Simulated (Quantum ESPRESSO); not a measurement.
# Angle-resolved view of monolayer H-NiS2, part 3 of 8

How far below the vacuum do the levels of monolayer H-NiS2 lie, and where along the normal do they sit?

Quantum ESPRESSO 7.5; DFT, PBEsol, plane waves, ultrasoft GBRV pseudopotentials, scalar-relativistic.

So far. Step 2 (The crystal that the slab is cut from): At this lattice the functional leaves a pressure of -4.8 GPa, which narrows the bands against the functional's own equilibrium. The starting moments died away, so the state found is non-magnetic.

## (4) Self-consistent run

The self-consistent run comes first.

scf.in reads:

```
&control
  calculation = 'scf'
  prefix = 'pes'
  outdir = './tmp'
  pseudo_dir = './pp'
  tprnfor = .true.
/
&system
  ibrav = 0
  nat = 3
  ntyp = 2
  ecutwfc = 40.0
  ecutrho = 200.0
  occupations = 'smearing'
  nbnd = 24
  smearing = 'fd'
  degauss = 0.00367
  nspin = 2
  starting_magnetization(2) = 0.056
/
&electrons
  conv_thr = 3e-09
  mixing_beta = 0.3
  electron_maxstep = 120
  mixing_mode = 'local-TF'
/
ATOMIC_SPECIES
S 32.0600 s_pbesol_v1.4.uspp.F.UPF
Ni 58.6934 ni_pbesol_v1.4.uspp.F.UPF
CELL_PARAMETERS angstrom
 3.403865670 -0.000000000 0.000000000
 -1.701932840 2.947834140 0.000000000
 0.000000000 0.000000000 17.143441100
ATOMIC_POSITIONS crystal
S 0.666666670 0.333333330 0.563408060
Ni 0.333333330 0.666666670 0.500000000
S 0.666666670 0.333333330 0.436591940
K_POINTS automatic
12 12 1 0 0 0
```

Started as:

```bash
$ OMP_NUM_THREADS=1 mpirun -n 8 pw.x -nk 8 -in scf.in > scf.out
```

The log of the run:

```text
[banner, memory and clock lines left out]
Program PWSCF v.7.5 starts

          URL

     Message from routine setup:
     using ibrav=0 with symmetry is DISCOURAGED, use correct ibrav instead

     G-vector sticks info

     bravais-lattice index     =            0
     lattice parameter (alat)  =       6.4324  a.u.
     unit-cell volume          =    1160.8338 (a.u.)^3
     number of atoms/cell      =            3
     number of atomic types    =            2
     number of electrons       =        30.00
     number of Kohn-Sham states=           24
     kinetic-energy cutoff     =      40.0000  Ry
     charge density cutoff     =     200.0000  Ry
     scf convergence threshold =      3.0E-09
     mixing beta               =       0.3000
     number of iterations used =            8  local-TF  mixing
     Exchange-correlation= SLA  PW   PSX  PSC
                           (   1   4  10   8   0   0   0)

     celldm(1)=   6.432374  celldm(2)=   0.000000  celldm(3)=   0.000000
     celldm(4)=   0.000000  celldm(5)=   0.000000  celldm(6)=   0.000000

     crystal axes: (cart. coord. in units of alat)
               a(1) = (   1.000000  -0.000000   0.000000 )
               a(2) = (  -0.500000   0.866025   0.000000 )
               a(3) = (   0.000000   0.000000   5.036462 )

     reciprocal axes: (cart. coord. in units 2 pi/alat)
               b(1) = (  1.000000  0.577350 -0.000000 )
               b(2) = (  0.000000  1.154701 -0.000000 )
               b(3) = ( -0.000000 -0.000000  0.198552 )

     PseudoPot. # 1 for S  read from file:
     ./pp/s_pbesol_v1.4.uspp.F.UPF
     Pseudo is Ultrasoft + core correction, Zval =  6.0
     Generated by new atomic code, or converted to UPF format
     Using radial grid of  907 points,  6 beta functions with:
                l(1) =   0
                l(2) =   0
                l(3) =   1
                l(4) =   1
                l(5) =   2
                l(6) =   2
     Q(r) pseudized with  8 coefficients,  rinner =    1.300   1.300   1.300
                                                       1.300   1.300

     PseudoPot. # 2 for Ni read from file:
     ./pp/ni_pbesol_v1.4.uspp.F.UPF
     Pseudo is Ultrasoft + core correction, Zval = 18.0
     Generated by new atomic code, or converted to UPF format
     Using radial grid of  865 points,  6 beta functions with:
                l(1) =   0
                l(2) =   0
                l(3) =   1
                l(4) =   1
                l(5) =   2
                l(6) =   2
     Q(r) pseudized with 10 coefficients,  rinner =    0.980   0.980   0.980
                                                       0.980   0.980

     atomic species   valence    mass     pseudopotential
     S                 6.00    32.06000     S ( 1.00)
     Ni               18.00    58.69340     Ni( 1.00)

     Starting magnetic structure
     atomic species   magnetization
     S               0.000
     Ni              0.056

     12 Sym. Ops. (no inversion) found

   Cartesian axes

     site n.     atom                  positions (alat units)
         1        S      tau(   1) = (   0.5000000   0.2886751   2.8375835  )
         2        Ni     tau(   2) = (  -0.0000000   0.5773503   2.5182311  )
         3        S      tau(   3) = (   0.5000000   0.2886751   2.1988788  )

     number of k points=    19  Fermi-Dirac smearing, width (Ry)=  0.0037
                       cart. coord. in units 2pi/alat
        k(    1) = (   0.0000000   0.0000000   0.0000000), wk =   0.0069444
        k(    2) = (   0.0000000   0.0962250   0.0000000), wk =   0.0416667
        k(    3) = (   0.0000000   0.1924501   0.0000000), wk =   0.0416667
        k(    4) = (   0.0000000   0.2886751   0.0000000), wk =   0.0416667
        k(    5) = (   0.0000000   0.3849002   0.0000000), wk =   0.0416667
        k(    6) = (   0.0000000   0.4811252   0.0000000), wk =   0.0416667
        k(    7) = (   0.0000000  -0.5773503   0.0000000), wk =   0.0208333
        k(    8) = (   0.0833333   0.1443376   0.0000000), wk =   0.0416667
        k(    9) = (   0.0833333   0.2405626   0.0000000), wk =   0.0833333
        k(   10) = (   0.0833333   0.3367877   0.0000000), wk =   0.0833333
        k(   11) = (   0.0833333   0.4330127   0.0000000), wk =   0.0833333
        k(   12) = (   0.0833333   0.5292377   0.0000000), wk =   0.0833333
        k(   13) = (   0.1666667   0.2886751   0.0000000), wk =   0.0416667
        k(   14) = (   0.1666667   0.3849002   0.0000000), wk =   0.0833333
        k(   15) = (   0.1666667   0.4811252   0.0000000), wk =   0.0833333
        k(   16) = (   0.1666667   0.5773503   0.0000000), wk =   0.0416667
        k(   17) = (   0.2500000   0.4330127   0.0000000), wk =   0.0416667
        k(   18) = (   0.2500000   0.5292377   0.0000000), wk =   0.0833333
        k(   19) = (   0.3333333   0.5773503   0.0000000), wk =   0.0138889

     Dense  grid:    55519 G-vectors     FFT dimensions: (  30,  30, 150)

     Smooth grid:    39581 G-vectors     FFT dimensions: (  25,  25, 135)

     Check: negative core charge=   -0.000004
     Generating pointlists ...
     new r_m :   0.2635 (alat units)  1.6947 (a.u.) for type    1
     new r_m :   0.2722 (alat units)  1.7506 (a.u.) for type    2

     Initial potential from superposition of free atoms

     starting charge      27.9999, renormalised to      30.0000

     negative rho (up, down):  5.174E-04 4.564E-04
     Starting wfcs are   21 randomized atomic wfcs +    3 random wfcs

     per-process dynamical memory:    64.4 Mb

     Self-consistent Calculation

     iteration #  1     ecut=    40.00 Ry     beta= 0.30
     Davidson diagonalization with overlap
     ethr =  1.00E-02,  avg # of iterations =  9.7

     negative rho (up, down):  1.083E-02 1.398E-02

     total energy              =    -388.45172357 Ry
     estimated scf accuracy    <      52.62155377 Ry

     total magnetization       =     0.17 Bohr mag/cell
     absolute magnetization    =     0.18 Bohr mag/cell

     iteration #  2     ecut=    40.00 Ry     beta= 0.30
     Davidson diagonalization with overlap
     ethr =  1.00E-02,  avg # of iterations =  4.6

     negative rho (up, down):  7.826E-03 9.948E-03

     total energy              =    -391.08269882 Ry
     estimated scf accuracy    <       0.72565094 Ry

     total magnetization       =     0.12 Bohr mag/cell
     absolute magnetization    =     0.37 Bohr mag/cell

     iteration #  3     ecut=    40.00 Ry     beta= 0.30
     Davidson diagonalization with overlap
     ethr =  2.42E-03,  avg # of iterations =  1.8

[...]
total magnetization       =    -0.00 Bohr mag/cell
     absolute magnetization    =     0.00 Bohr mag/cell

     iteration # 15     ecut=    40.00 Ry     beta= 0.30
     Davidson diagonalization with overlap
     ethr =  2.40E-09,  avg # of iterations =  4.0

     negative rho (up, down):  4.377E-04 4.342E-04

     total energy              =    -391.12751777 Ry
     estimated scf accuracy    <       0.00000635 Ry

     total magnetization       =    -0.00 Bohr mag/cell
     absolute magnetization    =     0.00 Bohr mag/cell

     iteration # 16     ecut=    40.00 Ry     beta= 0.30
     Davidson diagonalization with overlap
     ethr =  2.40E-09,  avg # of iterations =  2.6

     negative rho (up, down):  4.311E-04 4.298E-04

     total energy              =    -391.12751847 Ry
     estimated scf accuracy    <       0.00000006 Ry

     total magnetization       =    -0.00 Bohr mag/cell
     absolute magnetization    =     0.00 Bohr mag/cell

     iteration # 17     ecut=    40.00 Ry     beta= 0.30
     Davidson diagonalization with overlap
     ethr =  2.08E-10,  avg # of iterations =  2.3

     negative rho (up, down):  4.204E-04 4.216E-04

     total energy              =    -391.12751845 Ry
     estimated scf accuracy    <       0.00000006 Ry

     total magnetization       =    -0.00 Bohr mag/cell
     absolute magnetization    =     0.00 Bohr mag/cell

     iteration # 18     ecut=    40.00 Ry     beta= 0.30
     Davidson diagonalization with overlap
     ethr =  2.00E-10,  avg # of iterations =  1.6

     negative rho (up, down):  4.236E-04 4.243E-04

     total energy              =    -391.12751849 Ry
     estimated scf accuracy    <          6.4E-09 Ry

     total magnetization       =    -0.00 Bohr mag/cell
     absolute magnetization    =     0.00 Bohr mag/cell

     iteration # 19     ecut=    40.00 Ry     beta= 0.30
     Davidson diagonalization with overlap
     ethr =  2.13E-11,  avg # of iterations =  2.8

     negative rho (up, down):  4.248E-04 4.252E-04

     total energy              =    -391.12751850 Ry
     estimated scf accuracy    <          6.5E-09 Ry

     total magnetization       =    -0.00 Bohr mag/cell
     absolute magnetization    =     0.00 Bohr mag/cell

     iteration # 20     ecut=    40.00 Ry     beta= 0.30
     Davidson diagonalization with overlap
     ethr =  2.13E-11,  avg # of iterations =  1.7

     negative rho (up, down):  4.209E-04 4.209E-04

     Magnetic moment per site  (integrated on atomic sphere of radius R)
     atom   1 (R=0.263)  charge=  3.4012  magn= -0.0000
     atom   2 (R=0.272)  charge= 16.2480  magn= -0.0001
     atom   3 (R=0.263)  charge=  3.4012  magn= -0.0000

     End of self-consistent calculation

 ------ SPIN UP ------------

          k = 0.0000 0.0000 0.0000 (  4973 PWs)   bands (ev):

  -103.7549 -64.6843 -64.1403 -64.1403 -17.2935 -13.1343  -6.9265  -5.4437
    -5.4437  -3.7164  -3.7164  -1.9414  -0.2030   0.1185   0.1185   0.3125
     0.3125   2.6384   3.2966   3.9186   4.3735   5.8874   6.4913   6.4913

          k = 0.0000 0.0962 0.0000 (  5001 PWs)   bands (ev):

  -103.7549 -64.6843 -64.1407 -64.1404 -17.2331 -13.0851  -6.8839  -5.5950
    -5.4130  -3.7771  -3.7755  -1.9884  -0.2487  -0.2341  -0.0487   0.1748
     0.3520   3.0887   3.4184   4.0423   4.4792   6.0647   6.3382   6.8070

          k = 0.0000 0.1925 0.0000 (  4997 PWs)   bands (ev):

  -103.7549 -64.6842 -64.1416 -64.1407 -17.0619 -12.9453  -6.8033  -5.9578
    -5.3250  -3.9615  -3.9274  -2.1457  -0.8461  -0.7573  -0.4592   0.3401
     0.4510   3.6969   3.8910   4.3908   4.7615   6.2508   6.4634   7.6336

          k = 0.0000 0.2887 0.0000 (  4989 PWs)   bands (ev):

  -103.7549 -64.6841 -64.1429 -64.1410 -16.8111 -12.7397  -6.9580  -6.1640
    -5.1937  -4.2724  -4.1185  -2.4091  -1.3681  -1.3587  -0.9494   0.5679
     0.7471   4.0987   4.2499   4.9399   5.1405   6.5981   6.9367   7.7662

          k = 0.0000 0.3849 0.0000 (  4959 PWs)   bands (ev):

  -103.7548 -64.6839 -64.1440 -64.1414 -16.5365 -12.5134  -7.4348  -6.0341
    -5.0457  -4.6633  -4.2942  -2.6571  -1.7992  -1.7559  -1.3940   0.6676
     1.2164   3.9821   4.7160   5.6197   5.6625   6.8511   6.8852   7.7132

          k = 0.0000 0.4811 0.0000 (  4928 PWs)   bands (ev):

  -103.7547 -64.6838 -64.1448 -64.1416 -16.3168 -12.3313  -7.8471  -5.8791
[...]
k = 0.0000-0.5774 0.0000 (  4942 PWs)   bands (ev):

[...]
k = 0.0833 0.1443 0.0000 (  5001 PWs)   bands (ev):

[...]
k = 0.0833 0.2406 0.0000 (  4994 PWs)   bands (ev):

[...]
k = 0.0833 0.3368 0.0000 (  4975 PWs)   bands (ev):

[...]
k = 0.0833 0.4330 0.0000 (  4948 PWs)   bands (ev):

[...]
k = 0.0833 0.5292 0.0000 (  4938 PWs)   bands (ev):

[...]
k = 0.1667 0.2887 0.0000 (  4971 PWs)   bands (ev):

[...]
k = 0.1667 0.3849 0.0000 (  4962 PWs)   bands (ev):

[...]
k = 0.1667 0.4811 0.0000 (  4935 PWs)   bands (ev):

[...]
k = 0.1667 0.5774 0.0000 (  4940 PWs)   bands (ev):

[...]
k = 0.2500 0.4330 0.0000 (  4932 PWs)   bands (ev):

[...]
------ SPIN DOWN ----------

[...]
k = 0.0000-0.5774 0.0000 (  4942 PWs)   bands (ev):

[...]
k = 0.0833 0.5292 0.0000 (  4938 PWs)   bands (ev):

[...]
k = 0.1667 0.2887 0.0000 (  4971 PWs)   bands (ev):

[...]
k = 0.1667 0.3849 0.0000 (  4962 PWs)   bands (ev):

[...]
k = 0.1667 0.4811 0.0000 (  4935 PWs)   bands (ev):

[...]
k = 0.1667 0.5774 0.0000 (  4940 PWs)   bands (ev):

[...]
k = 0.2500 0.4330 0.0000 (  4932 PWs)   bands (ev):

[...]
-5.6933  -5.2488  -4.0653  -2.8874  -2.4824  -2.2417  -1.4595   0.1025
     1.7293   4.9358   6.5309   6.7068   6.7602   7.1475   7.4920   7.9027

          k = 0.2500 0.5292 0.0000 (  4947 PWs)   bands (ev):

  -103.7548 -64.6839 -64.1445 -64.1430 -16.1309 -12.1669  -7.4100  -6.2113
    -5.6310  -5.4307  -4.0070  -2.8833  -2.6772  -2.4497  -1.5001   0.0239
     1.8916   4.9887   6.2344   6.9880   7.6028   7.8114   8.3752   8.5553

          k = 0.3333 0.5774 0.0000 (  4968 PWs)   bands (ev):

  -103.7548 -64.6839 -64.1444 -64.1435 -16.0900 -12.1304  -7.1265  -6.6434
    -5.6140  -5.5032  -3.9217  -2.8291  -2.8001  -2.5782  -1.4920  -0.0556
     1.9452   5.1775   5.8646   7.8328   8.2003   8.4560   8.4938   8.6964

     the Fermi energy is    -0.0342 ev

!    total energy              =    -391.12751850 Ry
     estimated scf accuracy    <          1.6E-09 Ry
     smearing contrib. (-TS)   =      -0.00084842 Ry
     internal energy E=F+TS    =    -391.12667007 Ry

     The total energy is F=E-TS. E is the sum of the following terms:
     one-electron contribution =   -1453.02441153 Ry
     hartree contribution      =     728.34635693 Ry
     xc contribution           =     -51.97022062 Ry
     ewald contribution        =     385.52160515 Ry

     total magnetization       =    -0.00 Bohr mag/cell
     absolute magnetization    =     0.00 Bohr mag/cell

     convergence has been achieved in  20 iterations

     negative rho (up, down):  4.209E-04 4.209E-04

     Forces acting on atoms (cartesian axes, Ry/au):

     atom    1 type  1   force =     0.00000000    0.00000000    0.00136770
     atom    2 type  2   force =     0.00000000    0.00000000    0.00000000
     atom    3 type  1   force =    -0.00000000   -0.00000000   -0.00136770

     Total force =     0.001934     Total SCF correction =     0.000031

     XML data file, charge density, pseudopotentials, collected wavefunctions

                                        0.00s GPU  (     443 calls)
```

Elapsed: 22 s, on 8 MPI ranks of Arm Neoverse V2, shared host; 2.9 min of CPU time.

Numbers from this step:

```
free energy  : -5321.5610 eV
Fermi energy : -0.03423 eV
```

## (5) Planar potential and vacuum level

pp.x writes the bare plus Hartree potential and average.x takes its planar mean, whose flat part in the vacuum is the vacuum level.

pp.in reads:

```
&inputpp
  prefix = 'pes'
  outdir = './tmp'
  filplot = 'v.dat'
  plot_num = 11
/
```

average.in reads:

```
1
v.dat
1.0
400
3
3.779
```

Started as:

```bash
$ OMP_NUM_THREADS=1 pp.x -in pp.in > pp.out
$ OMP_NUM_THREADS=1 average.x < average.in > average.out
```

The log of the run:

```text
[banner, memory and clock lines left out]
Program POST-PROC v.7.5 starts

          URL

     ./tmp/pes.save/

     IMPORTANT: XC functional enforced from input :
     Exchange-correlation= PBESOL
                           (   1   4  10   8   0   0   0)
     Any further DFT definition will be discarded
     Please, verify this is what you really want

     G-vector sticks info

     Check: negative core charge=   -0.000004

     negative rho (up, down):  4.209E-04 4.209E-04

     Calling punch_plot, plot_num =  11
     Writing data to file  v.dat
     Message from routine chdens:
     namelist plot not found or invalid, exiting
```

Run time: 1.8 s. Hardware: 1 MPI rank.

This step gave:

| Property | Result |
| --- | --- |
| work function, upper face | 4.013 eV |
| work function, lower face | 4.013 eV |

From the Fermi level. The planar mean, electrostatic potential by z:

```
z (Å)  planar mean, electrostatic potential (eV)
  0.0                                       4.01
  0.5                                       4.01
  1.0                                       4.01
  1.5                                       4.01
  2.0                                       4.01
  2.5                                       4.01
  3.0                                       4.01
  3.5                                       4.01
  4.0                                       4.01
  4.5                                       4.01
  5.0                                       3.99
  5.5                                       3.92
  6.0                                       3.62
  6.5                                       2.12
  7.0                                      -4.80
  7.5                                      -13.0
  8.0                                      -10.2
  8.5                                      -14.3
  9.0                                      -10.7
  9.5                                      -12.8
 10.0                                      -8.08
 10.5                                       1.04
 11.0                                       3.40
 11.5                                       3.88
 12.0                                       3.98
 12.5                                       4.00
 13.0                                       4.01
 13.5                                       4.01
 14.0                                       4.01
 14.5                                       4.01
 15.0                                       4.01
 15.5                                       4.01
 16.0                                       4.01
 16.5                                       4.01
 17.0                                       4.01
```

(Part 3 of 8 ends here.)

[Logs are printed without paths, hosts, clocks, repeated set-up lines and the standing remarks that a program may print on its own settings, such as how far it seeks lower states.]

[Hosts, paths, dates, database ids (printed as entryN), source tags and the programs' standing remarks are cut or masked in the printed files.]

[Maps of the electrostatic potential energy from the unnamed code leave out the sawtooth potential of an applied field or a dipole correction, so their vacuum need not be flat; work functions include it.]
